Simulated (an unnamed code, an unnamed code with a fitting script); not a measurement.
An input for the unnamed code (CaF2 (Fluorite)):

```yaml
crystal:
  lattice:
    - [0.0, 2.731, 2.731]
    - [2.731, 0.0, 2.731]
    - [2.731, 2.731, 0.0]
  atoms:
    - { symbol: Ca, position: [0.0, 0.0, 0.0] }
    - { symbol: F, position: [0.25, 0.25, 0.25] }
    - { symbol: F, position: [0.75, 0.75, 0.75] }
kpoints:
  mp_grid: { grid: [5, 5, 5] }
hamiltonian:
  xc: lda
  pseudopotentials: { kind: nc, xc_functional: pbe }
scf:
  occupations: { method: fixed }
  convergence: { dr2_threshold: 1.0e-09 }
output:
  rpa_energy:
    ecut_chi_ladder: [96, 112, 128, 144, 160]
    long_wavelength: optical_limit
    n_empty_bands: 187
basis:
  ecutwfc: 1320.0
  xc_grid: 3
```

```sh
dft run input.yaml --threads 8 --pin off --max-ram 18432MiB --backend cpu --events-out ev --progress --plain --runs-dir out
```

Q: Estimate wall time and host memory on 8 threads of Arm Neoverse V1, shared host.

It took 44 s; on shared hardware allow 22 s to 87 s. Peak host memory was 1.3 GiB.

[Paths, hosts, dates, memory and timing lines, banners, echoed tables and standing remarks are left out of the program output.]

[Logs are printed without paths, hosts, clocks, repeated set-up lines and the standing remarks that a program may print on its own settings, such as how far it seeks lower states.]

[Runs of the session that timed out or met a known fault of the program may be left out.]

[Hosts, paths, dates, database ids (printed as entryN), source tags and the programs' standing remarks are cut or masked in the printed files.]
